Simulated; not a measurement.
# Zn_i (4-fold void) in ZnSe (F-43m), charge +1, part 2 of 2

How does the lattice of ZnSe (F-43m) respond to Zn_i (4-fold void) at charge +1, and which states lie at the filling edge? The model is a cell of 54 host atoms with 1 Zn put in.

Plane-wave PAW DFT, r2SCAN; relaxation and single points of a defect supercell at fixed charge in a uniform background.

So far: The structure; Relaxing the atoms, r2SCAN.

## (3) Single point

Level of this step: plane-wave PAW DFT, r2SCAN; single point of a charged defect supercell on the structure relaxed with r2SCAN; PAW set soft_1.

Defect states can disperse in a cell of this size, so the energy is taken again at a 2×2×2 shifted mesh, on the relaxed structure. This run also reports how far each state near the gap is spread, and the spin density at the nuclei.

The sampling is now a 2×2×2 shifted mesh.

The input, qp1_M1.point/input.yaml:

```yaml
crystal:
  checkpoint: "../qp1_M1.relax.run"
  host: checkpoint
total_charge: 1
basis:
  ecutwfc: 500
  xc_grid: 2
hamiltonian:
  xc: r2scan
  pseudopotentials: { kind: paw, paw: { folder: soft_1 } }
kpoints:
  mp_grid: { grid: [2, 2, 2], shift: [0.5, 0.5, 0.5] }
magnetization:
  spin_polarized: true
  initial_magnetization: 1
  spin_locking: { lock_magnetization: hard }
scf:
  occupations: { method: fermi_dirac, width: 0.01 }
  max_iter: 60
output:
  forces: true
  eigenvalues: true
  charged_corrections:
    epsilon: 7.48
    static_epsilon: 10.54
    defect_position: [0.166667, 0.833333, 0.833333]
  eigenstates: { localisation: true }
  populations: true
  efg: {}
checkpoint:
  read: "../qp1_M1.relax.run"
  write: "../qp1_M1.point.run"
  compress: false
  write_wavefunctions: false
  write_every: 100000
```

Run with:

```sh
$ dft run input.yaml --threads 5 --pin off --max-ram 37683MiB --backend cuda --events-out ev --progress --plain --runs-dir out
```

Numbers of over 12 decimals in the logs are rounded to 6 here.

Output:

```text
[...]
crystal.checkpoint: the structure is that of <dir>, a `relax` run, at its step 6: its result, under r2scan at a charge of 1 e; 55 atoms read, 0 with a starting moment; crystal.structure_sha256 for this input is
[...]
concurrent solve slots: 4 of 5 are kept, ahead of what memory takes: no pass of the eigensolver takes more rounds on 4
[...]
GPU FFT provider: cuFFT
GPU libraries: cuBLAS 13.8.2, cuFFT 12.4.0, cuSOLVER 12.3.4
Crystal: 55 atoms, lattice volume = 1227.092 Å³
Basis set: ecut = 500 eV, 30923 PW (Γ), exchange–correlation on 180×180×180 points (8 copies of the dense FFT grid, shifted against one another)
Bands: 461, of which v1, the nominal top of the filled ones, is band 384 counted from 1 (383 counted from 0)
Symmetry: 1 space group operations
[...]
k-points: 4 of 8 (time reversal used)
[...]
Stability of the state it starts from, as read at its close in the collinear treatment: not read, because the mixer in use, unlike msr1, does not test its closes by its own steps (another_mixer); its run was given moments
Starting moments: Σ|m| = 1 μB on 55 of 55 sites; this step starts from the density that it was given
[...]
GPU buffer pool allocated for 729000 grid points (all kernels)
[...]
SCF iter  12: F=-241079.509504 eV  HF=-241079.509504 eV  |F-HF|=2.44e-9  |Δ(HF+E_count)|=   9.47e-8  Δρ=8.14e-7 (↑8.14e-7 ↓8.09e-7)  dr2=1.83e-8  dr2_τ=6.06e-11  dr2_m=3.62e-10  M=1.000 μB ∫|m|=1.104 μB  ethr=7.48e-12  ⟨swp⟩=4.0  Hψ=12075  notcnv=0
SCF 1 converged in 12 iterations: F = -241079.509504 eV  dr2 = 1.83e-8
[...]
this state was not tested for a lower state beside it, because the mixer in use, unlike msr1, does not test its closes by its own steps (another_mixer; see scf.mixing.algorithm and scf.lower_state_search)
SCF converged after 12 iterations
Magnetization: 1.0000 μB (384.0000 up, 383.0000 down)
Absolute magnetization: 1.1162 μB (∫|ρ↑−ρ↓|, with the PAW one-centre terms)
[...]
Per-site moments (μB) at R_I (Å): [(0.00144622, 0.995534), (-7.968849685369732e-5, 0.995534), (0.000218805, 1.007400), [... 52 left out ...]
Free energy (F): -241079.509504 eV
[...]
Internal energy: -241079.509493 eV  (E = F + TS)
E sigma→0 (E₀):  -241079.509498 eV
Entropy (-TS):   -0.000011 eV (-0.000 meV/atom)
Fermi energy:    8.644016 (↑ 8.818087, ↓ 7.458729) eV
[...]
--- Forces (eV/Å), atoms counted from 1 ---
  atom   1  Zn    -0.00765602    -0.02767111    -0.02580546
  atom   2  Se     0.02495635     0.02600244     0.02527048
  [... 2 atoms left out ...]
  atom   5  Zn    -0.05650132     0.02187448    -0.05890061
  atom   6  Se     0.18266706    -0.09642752     0.18459181
  [... 7 atoms left out ...]
  atom  14  Se     0.17766144     0.18013348    -0.09771820
  [... 3 atoms left out ...]
  atom  18  Se    -0.08520082    -0.08276670    -0.08444627
  [... 4 atoms left out ...]
  atom  23  Zn    -0.02521614    -0.02849015    -0.00627548
  [... 7 atoms left out ...]
  atom  31  Zn    -0.02557019    -0.00984220    -0.02584094
  [... 3 atoms left out ...]
  atom  35  Zn     0.02645478    -0.05881597    -0.05705778
  atom  36  Se    -0.09747997     0.18410068     0.17921249
  [... 18 atoms left out ...]
  atom  55  Zn    -0.05217266    -0.05150266    -0.05465485
  max |Σ_I F_I| component: 5.23e-4 eV/Å
--- PAW observables at the nuclei: V_zz in 10²¹ V/m², potentials from the cell's mean, atoms counted from 1 ---
  atom   1  Zn V_zz =    -2.844350   η = 0.5257   by run symmetry: allowed
            electrostatic potential = -3942.704315 V   contact ρ = 169880.465599 e/Å³   contact ρ_s (e/Å³): all electrons +0.114445, valence +0.117978
  [... 6 lines on atoms farther from the defect left out ...]
  atom   5  Zn V_zz =    -2.831292   η = 0.5367   by run symmetry: allowed
[...]
atom   6  Se V_zz =    +6.940766   η = 0.0821   by run symmetry: allowed
[...]
atom  14  Se V_zz =    +6.935088   η = 0.0816   by run symmetry: allowed
[...]
atom  18  Se V_zz =    +7.206648   η = 0.0037   by run symmetry: allowed
[...]
atom  23  Zn V_zz =    -2.838851   η = 0.5267   by run symmetry: allowed
[...]
atom  31  Zn V_zz =    -2.866517   η = 0.5250   by run symmetry: allowed
[...]
atom  35  Zn V_zz =    -2.861946   η = 0.5377   by run symmetry: allowed
[...]
atom  36  Se V_zz =    +6.934871   η = 0.0816   by run symmetry: allowed
[...]
atom  55  Zn V_zz =    +0.282703   η = 0.0519   by run symmetry: allowed
[...]
--- Charged-cell corrections in eV (Makov–Payne, q = +1.000 e, ε = 7.480 of the electrons, 10.540 with the ions) ---
[...]
E_corr1          = +0.259677  (monopole, q²α_M/2εL)
  F Makov-Payne    = n/a  (the rows are of the electrons' constant alone; dft place-levels tells what screens the charge)
[...]
--- Band table (eV; the first three rows and the last of 8) ---
[...]
[... further k-points left out ...]
--- Löwdin populations: 55 sites ---
  site symbol       q [e]    m [muB]
     0     Zn     10.7205     0.0018
     1     Se     17.0958    -0.0000
  [... 2 atoms left out ...]
     4     Zn     10.7172    -0.0003
     5     Se     17.0912     0.0357
  [... 7 atoms left out ...]
    13     Se     17.0907     0.0360
  [... 3 atoms left out ...]
    17     Se     17.0994     0.0354
  [... 4 atoms left out ...]
    22     Zn     10.7205     0.0018
  [... 7 atoms left out ...]
    30     Zn     10.7207     0.0018
  [... 3 atoms left out ...]
    34     Zn     10.7173    -0.0003
    35     Se     17.0907     0.0360
  [... 18 atoms left out ...]
    54     Zn     11.0783     0.3998
  spilling = 0.006767 (of n_electrons = 767.000000)
```

Run time: 33 s. Hardware: 1 × NVIDIA H100 80GB HBM3 with 5 threads of AMD EPYC 7R13 (Zen 3), shared host; peak memory 3.8 GiB.

In the SCF lines HF is the Harris–Foulkes energy and dr2 the Hartree energy of the density residual, in eV; the loop may stop once dr2 is under the threshold and the program's other checks hold. Hψ counts applications of the Hamiltonian.

Under r2SCAN at a 2×2×2 shifted mesh the largest force component on this structure is 0.18 eV/Å, so it isn't at rest in these settings.

From eigenstates.tsv, first k-point; energies on the run's zero. The participation number counts the atoms that a state is spread over, of 55; bands count from 0.

```
spin  band  energy (eV)  occupation  participation  largest share on  share
down   377        5.726        1.00           43.6              Se46   0.04
down   378        5.733        1.00           36.2               Se8   0.04
down   379        5.927        1.00           42.6              Se52   0.03
down   380        5.928        1.00           42.6              Se26   0.03
down   381        6.345        1.00           40.6              Se40   0.04
down   382        6.346        1.00           40.6              Se28   0.04
down   383        8.565        0.00           13.8              Zn55   0.19
down   384        8.953        0.00           43.6              Zn55   0.07
down   385        9.566        0.00           47.9              Zn17   0.04
down   386        9.702        0.00           47.9              Zn17   0.04
down   387        9.906        0.00           37.0              Zn31   0.07
  up   378        5.726        1.00           36.1               Se8   0.04
  up   379        5.919        1.00           42.5              Se46   0.03
  up   380        5.920        1.00           42.5              Se46   0.03
  up   381        6.339        1.00           40.4              Se40   0.04
  up   382        6.339        1.00           40.4              Se28   0.04
  up   383        8.196        1.00            9.9              Zn55   0.24
  up   384        8.902        0.00           49.6               Zn5   0.03
  up   385        9.539        0.00           46.8              Zn17   0.05
  up   386        9.672        0.00           49.0              Zn17   0.04
  up   387        9.840        0.00           31.5              Zn31   0.07
  up   388        9.841        0.00           31.7               Zn1   0.06
```

Löwdin populations of the atoms near the centre, and their excess over far atoms of the same element, which can also hold differences between inequivalent host sites (the log counts sites from 0):

```
atom  distance from the centre (Å)  electrons  excess
Zn55                          0.03     11.078   0.371
Se18                          2.50     17.099   0.004
 Se6                          2.52     17.091  -0.004
Se36                          2.52     17.091  -0.005
Se14                          2.53     17.091  -0.005
Zn23                          2.92     10.721   0.013
Zn31                          2.92     10.721   0.014
 Zn1                          2.92     10.721   0.013
```

The largest moments in the atoms' spheres: Zn55 0.18, Se14 0.04, Se36 0.04, Se6 0.04, Se18 0.03, Zn11 0.03 μB.

Isotropic hyperfine couplings from the contact spin densities (Fermi contact term with core polarisation, no dipolar part), the largest:

```
atom  isotope  distance from the centre (Å)  contact spin density (e/Å³)  A (MHz)
Zn55     67Zn                          0.03                         26.0   1081.0
Se14     77Se                          2.53                         4.00    507.1
Se36     77Se                          2.52                         3.99    506.9
 Se6     77Se                          2.52                         3.99    506.2
Se18     77Se                          2.50                         3.63    461.1
Zn11     67Zn                          5.03                         3.29    136.8
Zn53     67Zn                          5.03                         3.27    136.0
Zn15     67Zn                          5.04                         3.27    135.9
Zn17     67Zn                          5.01                         3.16    131.2
Se52     77Se                          6.17                        0.816    103.6
```

From the caveats of place-levels on the r2SCAN run of this state at a 2×2×2 shifted mesh, each cut to its opening words:

- charge +1 (1 μB): it parts from the run at its places by a charge that spreads by about 1.8 Å along one vector (1.7 Å or more is wide), by the spins about the atoms, where the [...]
- charge +1 (1 μB): its moments are held at its close (magnetization.spin_locking), by a field of 0.079 eV a Bohr magneton, and its energy and levels are of the state that this [...]
- charge +1 (1 μB): flagged: stability check not made

## (4) Summary of results

```
charge                                                                 : +1
total moment                                                           : 1.00 μB, locked in the input
energy gained in the first finished relaxation of this state as set up : 0.96 eV, from the start as set up
largest displacement from the places given at the start                : 0.13 Å
neighbours of Zn55                                                     : Se 2.51, Se 2.51, Se 2.51, Se 2.53, Zn 2.90, Zn 2.91, Zn 2.91, Zn 2.95, Zn 2.95, Zn 2.95 Å
correction by place-levels, image charge and alignment (r2SCAN)        : 0.34 eV
states at the filling edge                                             : highest filled above lowest empty
```

At charge +1 the cell relaxes by 0.96 eV from its start (a figure that depends in part on that start) in its first finished relaxation; after the last one (r2SCAN) atoms stand up to 0.13 Å from the places given at the start. place-levels (r2SCAN) holds charge +1 at 1 μB, and puts (+2/+1) at 1.79 eV and (+1/0) at 2.01 eV (with band filling) (no change of the lowest state) above the valence top, with a gap of 1.86 eV. The energy fell by 0.957 eV from the randomly displaced start; against the sites as typed, Zn15 ends farthest off, by 0.13 Å, once the mean shift is taken out. Against a neutral run at the same places, place-levels reads the difference in charge as wide (1.79 Å where it is widest against the cell, wide from 1.70 Å); the carrier so read can be that of either run. Under r2SCAN at a 2×2×2 shifted mesh, the highest filled level lies above the lowest empty one, over k-points or spin channels, under a smearing of 0.01 eV. What this leaves open: r2SCAN makes the gap too small and tends to spread out bound carriers; force components of up to 0.18 eV/Å remain in a run at the final settings.

[Logs are printed without paths, hosts, clocks, repeated set-up lines and the standing remarks that a program may print on its own settings, such as how far it seeks lower states.]

[Hosts, paths, dates, database ids (printed as entryN), source tags and the programs' standing remarks are cut or masked in the printed files.]

[A defect's name tells the site on which it was built; relaxed atoms can leave that site.]

[For some hosts the program warned that the k-mesh of the response run may be too coarse for force constants and the static dielectric constant; such warnings are not shown here.]
